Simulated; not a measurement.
## EuGe3Rh: Hubbard U from linear response

Aim: a Hubbard U for Eu in EuGe3Rh from linear response.

Calculated with an electronic-structure code; functionals named at each step; plane waves, collinear spin, no spin–orbit coupling.

## 1. Starting point

It takes space group I4mm (No. 107, tetragonal). The conventional cell has a = 4.410 Å, b = 4.410 Å, c = 10.070 Å, α = 90.00°, β = 90.00°, γ = 90.00°. Nearest to Eu lie 12 Ge at 3.23 to 3.41 Å and 5 Rh at 3.48 to 3.49 Å. Nearest to Ge lie 2 Rh at 2.44 Å and 6 Ge at 2.72 to 3.12 Å and 4 Eu at 3.29 to 3.41 Å. Nearest to Ge lie 1 Rh at 2.39 Å and 4 Ge at 2.72 Å and 4 Eu at 3.23 Å. Nearest to Rh lie 5 Ge at 2.39 to 2.44 Å and 5 Eu at 3.48 to 3.49 Å. Farther neighbours are not listed.

The cell comes from a database of computed structures, and need not be the one that the compound takes in experiment.

## 2. The reference order

The response depends on the magnetic state, so a state is chosen first, with a typed U.

One start converged, under PBE with U = 6.12 eV on Eu f.

input.yaml reads:

```yaml
crystal:
  lattice:
    - [-2.20491697, 2.20491697, 5.03500191]
    - [2.20491697, -2.20491697, 5.03500191]
    - [2.20491697, 2.20491697, -5.03500191]
  atoms:
    - { symbol: Eu, position: [0.00195683, 0.00195683, 0.0], spin: 7.0 }
    - { symbol: Ge, position: [0.24426867, 0.74426867, 0.5] }
    - { symbol: Ge, position: [0.74426867, 0.24426867, 0.5] }
    - { symbol: Ge, position: [0.58653914, 0.58653914, 0.0] }
    - { symbol: Rh, position: [0.3487667, 0.3487667, 0.0] }
magnetization:
  spin_polarized: true
kpoints:
  mp_grid: { grid: [12, 12, 12] }
hamiltonian:
  xc: pbe
  hubbard: { sites: [{ species: Eu, l: f, u_eff: 6.12 }] }
scf:
  occupations: { method: fermi_dirac, width: 0.1 }
output:
  eigenvalues: true
```

Started as:

```bash
dft run input.yaml --threads 2 --pin off --max-ram 5120MiB --backend cpu --events-out ev --progress --plain --runs-dir out
```

Numbers of over 12 decimals in the logs are rounded to 6 here.

What it wrote:

```text
Eu: projections on atomic orbitals take those of the free atom [Kr 4d10] 4f7 5s2 5p6 5d0 6s2, of charge +0.00 (hamiltonian.pseudopotentials.projection_atoms); the dataset's partial waves leave at most 1.0e-3 of an orbital's norm unspanned inside its sphere
Ge: projections on atomic orbitals take those of the free atom [Ar] 3d10 4s2 4p2, of charge +0.00 (hamiltonian.pseudopotentials.projection_atoms); the dataset's partial waves leave at most 1.2e-6 of an orbital's norm unspanned inside its sphere
Rh: projections on atomic orbitals take those of the free atom [Ar 3d10] 4s2 4p6 4d8 5s1, of charge +0.00 (hamiltonian.pseudopotentials.projection_atoms); the dataset's partial waves leave at most 8.9e-6 of an orbital's norm unspanned inside its sphere
Engine: dft, aarch64-unknown-linux-gnu
Pseudopotentials: kind: paw
Pseudopotential: Eu, paw, valence charge 17, recommended cutoff 420 eV (normal), Eu.paw
Pseudopotential: Ge, paw, valence charge 14, recommended cutoff 420 eV (normal), Ge.paw
Pseudopotential: Rh, paw, valence charge 17, recommended cutoff 420 eV (normal), Rh.paw
Functional definition: PBE
  parameter kappa = 0.804
  parameter beta = 0.066725
  exchange = pbe_x(kappa = kappa, mu = beta*pi^2/3)
  correlation = pbe_c(beta = beta)
Crystal: 5 atoms, lattice volume = 97.914 Å³
Basis set: ecut = 420 eV, 1929 PW (Γ)
Bands: 51, of which v1, the nominal top of the filled ones, is band 38 counted from 1 (37 counted from 0)
Symmetry: 8 space group operations
Space group: I4mm (ITA 107), of the structure as read, at distance tolerance 4.6e-5 Å
[...]
Magnetization: 6.9934 μB (41.4967 up, 34.5033 down)
Absolute magnetization: 7.1601 μB (∫|ρ↑−ρ↓|, with the PAW one-centre terms)
Spin contamination: 0.0986 ħ² per cell (⟨S²⟩ above its minimum at these occupations)
Per-site moments (μB) at R_I (Å): [(6.897413, 1.333389), (-0.011062, 1.007800), (-0.011062, 1.007800), (-0.00890408, 0.987677), (-0.027091, 0.987677)]
Free energy (F): -28057.123238 eV
Harris-Foulkes:  -28057.123238 eV  (|F-HF|=2.30e-8)
Internal energy: -28057.064615 eV  (E = F + TS)
E sigma→0 (E₀):  -28057.093926 eV
Entropy (-TS):   -0.058623 eV (-11.725 meV/atom)
Fermi energy:    13.295883 eV
--- Per-component energies (eV) ---
  E_band       = -446.683522
  E_kinetic    = 1264.312936
  E_local      = -10417.318391  (includes V_loc(G=0)·N_el)
  E_nonlocal   = 2085.687713
  E_hartree    = 4375.921021
  E_xc         = -628.844092
  E_vxc        = -679.345358  (∫ρ·V_xc dr)
  E_hubbard    = 0.202208  (on-site DFT+U / exact-exchange correction)
  E_vhub       = -20.894512  (the Hubbard potential's part of the band-sum identity)
  E_paw        = -16034.745154  (= ΣΔE_a)
  E_vpaw       = -1430.980596  (= ΣTr[D̂ρ^β])
  E_aug_tail   = 0.001819  (compensation charges beyond the density's cutoff)
  E_ewald      = -8702.282675
  E_smearing   = -0.058623  (= −TS)
  E_closure    = -0.000000  (closes the sum)
  Σ components = -28057.123238   (vs F -28057.123238, Δ=0.00e0)
--- Band table (eV; the first three rows and the last of 326) ---
  k-point 0 ↑: bands = [... 34 lower, 11.4871, 11.4871, 11.5941, 11.6398, 11.7526, 12.1743, 12.1743, 14.2442, ... 9 higher]
  k-point 1 ↑: bands = [... 34 lower, 11.4740, 11.4858, 11.5349, 11.6662, 11.6957, 12.2939, 12.3939, 13.4769, ... 9 higher]
  k-point 2 ↑: bands = [... 34 lower, 11.4519, 11.4816, 11.5182, 11.6819, 11.7234, 12.4129, 12.5076, 12.6991, ... 9 higher]
  k-point 162 ↓: bands = [... 34 lower, 15.5343, 15.5343, 15.8065, 15.8446, 16.9597, 17.0012, 17.0632, 17.0632, ... 9 higher]
Occupation matrices written to <dir>
[key lines of the parts left out:]
SCF converged after 17 iterations (9 of them in the search for the orbital order of the open f shells)
```

Run time: 4.4 min. Hardware: 2 threads of Arm Neoverse V1, shared host; peak memory 1.7 GiB; 8.4 min of CPU time.

Spin moment in the sphere by atom:

| atom | spin moment in the sphere (μB) |
| --- | --- |
| Eu1 | 6.90 |
| Ge2 | -0.01 |
| Ge3 | -0.01 |
| Ge4 | -0.01 |
| Rh5 | -0.03 |

## 3. PBE

A run without U, to see what the plain functional makes of this start.

input.yaml, as its differences from that of step 2:

```diff
@@ -6,3 +6,3 @@
   atoms:
-    - { symbol: Eu, position: [0.00195683, 0.00195683, 0.0], spin: 7.0 }
+    - { symbol: Eu, position: [0.00195683, 0.00195683, 0.0], spin: 7.6 }
     - { symbol: Ge, position: [0.24426867, 0.74426867, 0.5] }
@@ -14,6 +14,5 @@
 kpoints:
-  mp_grid: { grid: [12, 12, 12] }
+  mp_grid: { grid: [13, 13, 13] }
 hamiltonian:
   xc: pbe
-  hubbard: { sites: [{ species: Eu, l: f, u_eff: 6.12 }] }
 scf:
```

What it wrote:

```text
Warning: where an SCF of this run starts from atoms to list the orders of its open shells, Eu (site 0, from 0) starts with 6.32 μB on its 4f shell and 0.68 μB on its 5d shell, in the place of the 7.60 μB that the deck gives it: its open shells can hold no more by Hund's first rule. To start from spheres of the given moment, type scf.initial_density.shell_occupations: []
[...]
Crystal: 5 atoms, lattice volume = 97.914 Å³
Basis set: ecut = 420 eV, 1929 PW (Γ)
Bands: 51, of which v1, the nominal top of the filled ones, is band 38 counted from 1 (37 counted from 0)
Symmetry: 8 space group operations
[...]
k-points: 196 of 2197 (time reversal used)
[...]
Starting moments: Σ|m| = 7.6 μB on 1 of 5 sites
[...]
SCF iter  15: F=-28057.608967 eV  HF=-28057.608967 eV  |F-HF|=5.42e-8  |Δ(HF+E_count)|=   3.28e-9  Δρ=6.54e-6 (↑6.54e-6 ↓6.45e-7)  dr2=5.14e-8  dr2_m=9.38e-9  M=6.725 μB ∫|m|=6.907 μB  ethr=5.26e-12  ⟨swp⟩=8.2  Hψ=71819  notcnv=0
SCF 1 converged in 15 iterations: F = -28057.608967 eV  dr2 = 5.14e-8
[...]
SCF converged after 15 iterations
Magnetization: 6.7249 μB (41.3625 up, 34.6375 down)
Absolute magnetization: 6.9054 μB (∫|ρ↑−ρ↓|, with the PAW one-centre terms)
[...]
Per-site moments (μB) at R_I (Å): [(6.666268, 1.333389), (-0.012060, 1.007800), (-0.012060, 1.007800), (-0.00919507, 0.987677), (-0.026925, 0.987677)]
Free energy (F): -28057.608967 eV
[...]
Internal energy: -28057.490045 eV  (E = F + TS)
E sigma→0 (E₀):  -28057.549506 eV
Entropy (-TS):   -0.118922 eV (-23.784 meV/atom)
Fermi energy:    13.469339 eV
[...]
--- Band table (eV; the first three rows and the last of 392) ---
  k-point 0 ↑: bands = [... 34 lower, 12.8545, 12.8545, 13.0172, 13.0172, 13.0444, 13.0869, 13.1093, 14.3506, ... 9 higher]
  k-point 1 ↑: bands = [... 34 lower, 12.7674, 12.8370, 13.0146, 13.0155, 13.0587, 13.0909, 13.1235, 13.7115, ... 9 higher]
  k-point 2 ↑: bands = [... 34 lower, 12.5627, 12.8271, 13.0080, 13.0159, 13.0749, 13.0917, 13.1496, 13.2215, ... 9 higher]
  k-point 195 ↓: bands = [... 34 lower, 14.9982, 15.4462, 15.7105, 15.8776, 16.5067, 16.6629, 16.7797, 17.2065, ... 9 higher]
```

Run time: 3.5 min. Hardware: 2 threads; peak memory 1.4 GiB; 6.8 min of CPU time.

This step gave:

```
magnetization  : 6.725 μB
final state    : ferromagnetic
largest moment : 6.666 μB
```

## 4. PBE, one cell

The cheapest recipe shifts the site in the one cell.

input.yaml, as its differences from that of step 3:

```diff
@@ -14,5 +14,6 @@
 kpoints:
-  mp_grid: { grid: [13, 13, 13] }
+  mp_grid: { grid: [9, 9, 9] }
 hamiltonian:
   xc: pbe
+  hubbard: { sites: [{ species: Eu, l: f, u_eff: linear-response }] }
 scf:
```

What it wrote:

```text
[...]
davidson cushion auto → off  (block headroom 9 ≥ Hubbard manifold empty extent 4; pin scf.eigensolver.cushion to override)
LR-U cycle 1: input U_eff = [0.000] eV
Crystal: 5 atoms, lattice volume = 97.914 Å³
Basis set: ecut = 420 eV, 1929 PW (Γ)
Bands: 51, of which v1, the nominal top of the filled ones, is band 38 counted from 1 (37 counted from 0)
Symmetry: 8 space group operations
[...]
k-points: 75 of 729 (time reversal used)
[...]
Starting moments: Σ|m| = 7.6 μB on 1 of 5 sites
[...]
SCF iter  15: F=—  HF=-28057.607077 eV  |F-HF|=—  |Δ(HF+E_count)|=   8.12e-4  Δρ=2.49e-4 (↑2.49e-4 ↓7.03e-5)  dr2=4.33e-5  dr2_m=2.09e-5  M=6.716 μB ∫|m|=6.905 μB  β_m=0.30  ethr=2.67e-8  ⟨swp⟩=3.1  Hψ=14279  notcnv=0  defer=1
[...]
spin-set hold released at iteration 15 (site moments contracting): the magnetisation degrees of freedom join the quasi-Newton model from the next iteration; the mixer history was flushed
SCF iter  16: F=—  HF=-28057.607497 eV  |F-HF|=—  |Δ(HF+E_count)|=   4.20e-4  Δρ=3.51e-4 (↑3.51e-4 ↓7.99e-5)  dr2=1.68e-4  dr2_m=2.26e-5  M=6.722 μB ∫|m|=6.911 μB  β_m=0.65  ethr=2.67e-8  ⟨swp⟩=3.6  Hψ=15394  notcnv=0  defer=1
[...]
SCF iter  26: F=-28057.607911 eV  HF=-28057.607911 eV  |F-HF|=1.09e-11  |Δ(HF+E_count)|=  1.09e-11  Δρ=8.27e-8 (↑8.27e-8 ↓2.11e-8)  dr2=9.52e-12  dr2_m=1.60e-12  M=6.718 μB ∫|m|=6.907 μB  ethr=1.35e-12 (applied; sched 1.00e-12)  ⟨swp⟩=2.0  Hψ=13474  notcnv=0
SCF 1 converged in 26 iterations: F = -28057.607911 eV  dr2 = 9.52e-12
[...]
Starting moments: Σ|m| = 7.6 μB on 1 of 5 sites; this step starts from the density that it was given
[...]
SCF 2 converged in 12 iterations: F = -28057.523678 eV  dr2 = 4.29e-12
LR-U cycle 1: largest |computed − input| of the U and V asked for = 6.0619 eV
LR-U result after 1 cycle(s), on one cell, whose images are shifted too, at d_alpha = 0.0125 eV:
  orbit [0]: n₀ = 6.7394, χ₀ = -0.7682 eV⁻¹, χ = -0.1358 eV⁻¹, U = 6.062 eV (written back: yes)
Signs of the perturbation — each orbit's converged response is one sign's alone; on orbit [0], the minus sign is not solved: the plus sign's trace and free energy read its response alike
[...]
SCF 3 converged in 16 iterations: F = -28057.124421 eV  dr2 = 4.35e-8
[...]
SCF converged after 16 iterations
Magnetization: 6.9918 μB (41.4959 up, 34.5041 down)
Absolute magnetization: 7.1591 μB (∫|ρ↑−ρ↓|, with the PAW one-centre terms)
[...]
Per-site moments (μB) at R_I (Å): [(6.896431, 1.333389), (-0.011015, 1.007800), (-0.011015, 1.007800), (-0.00910773, 0.987677), (-0.027229, 0.987677)]
Free energy (F): -28057.124421 eV
[...]
Internal energy: -28057.064941 eV  (E = F + TS)
E sigma→0 (E₀):  -28057.094681 eV
Entropy (-TS):   -0.059480 eV (-11.896 meV/atom)
Fermi energy:    13.304420 eV
[...]
--- Band table (eV; the first three rows and the last of 150) ---
  k-point 0 ↑: bands = [... 34 lower, 11.5096, 11.5096, 11.6149, 11.6602, 11.7699, 12.1745, 12.1745, 14.2454, ... 9 higher]
  k-point 1 ↑: bands = [... 34 lower, 11.4796, 11.5072, 11.5409, 11.7014, 11.7064, 12.3902, 12.4820, 13.1387, ... 9 higher]
  k-point 2 ↑: bands = [... 34 lower, 11.4843, 11.5044, 11.5563, 11.6943, 11.7627, 12.0431, 12.2535, 12.6457, ... 9 higher]
  k-point 74 ↓: bands = [... 34 lower, 14.8007, 15.6663, 15.7533, 16.1298, 16.5254, 16.6567, 16.7126, 17.6661, ... 9 higher]
Occupation matrices written to <dir>
```

It took 4.6 min on 2 threads; peak memory 1.1 GiB.

Site by site:

| site | electrons | χ₀ (1/eV) | χ (1/eV) | U (eV) |
| --- | --- | --- | --- | --- |
| Eu1 | 6.739 | -0.7682 | -0.1358 | 6.06 |

For Eu1 the on-site elements alone give 1/χ₀ − 1/χ = 6.06 eV, the inverses of the full matrices 6.06 eV, and the program reports 6.06 eV. The state, moments and gap printed next belong to the closing SCF at this U.

This step gave:

```
magnetization  : 6.992 μB
final state    : ferromagnetic
largest moment : 6.896 μB
```

U on Eu is 6.06 eV. All images of the site are shifted together here, so the value is not converged.

(Part 1 of 2 ends here.)

[Logs and program files are shortened in this print: banners, set-up blocks, solver, clock and traceback lines can be left out without a mark of their own.]

[Logs are printed without paths, hosts, clocks, repeated set-up lines and the standing remarks that a program may print on its own settings, such as how far it seeks lower states.]

[Hosts, paths, dates, database ids (printed as entryN), source tags and the programs' standing remarks are cut or masked in the printed files.]

[Where a cell is said to come from a database of computed structures, the database is the Materials Project.]
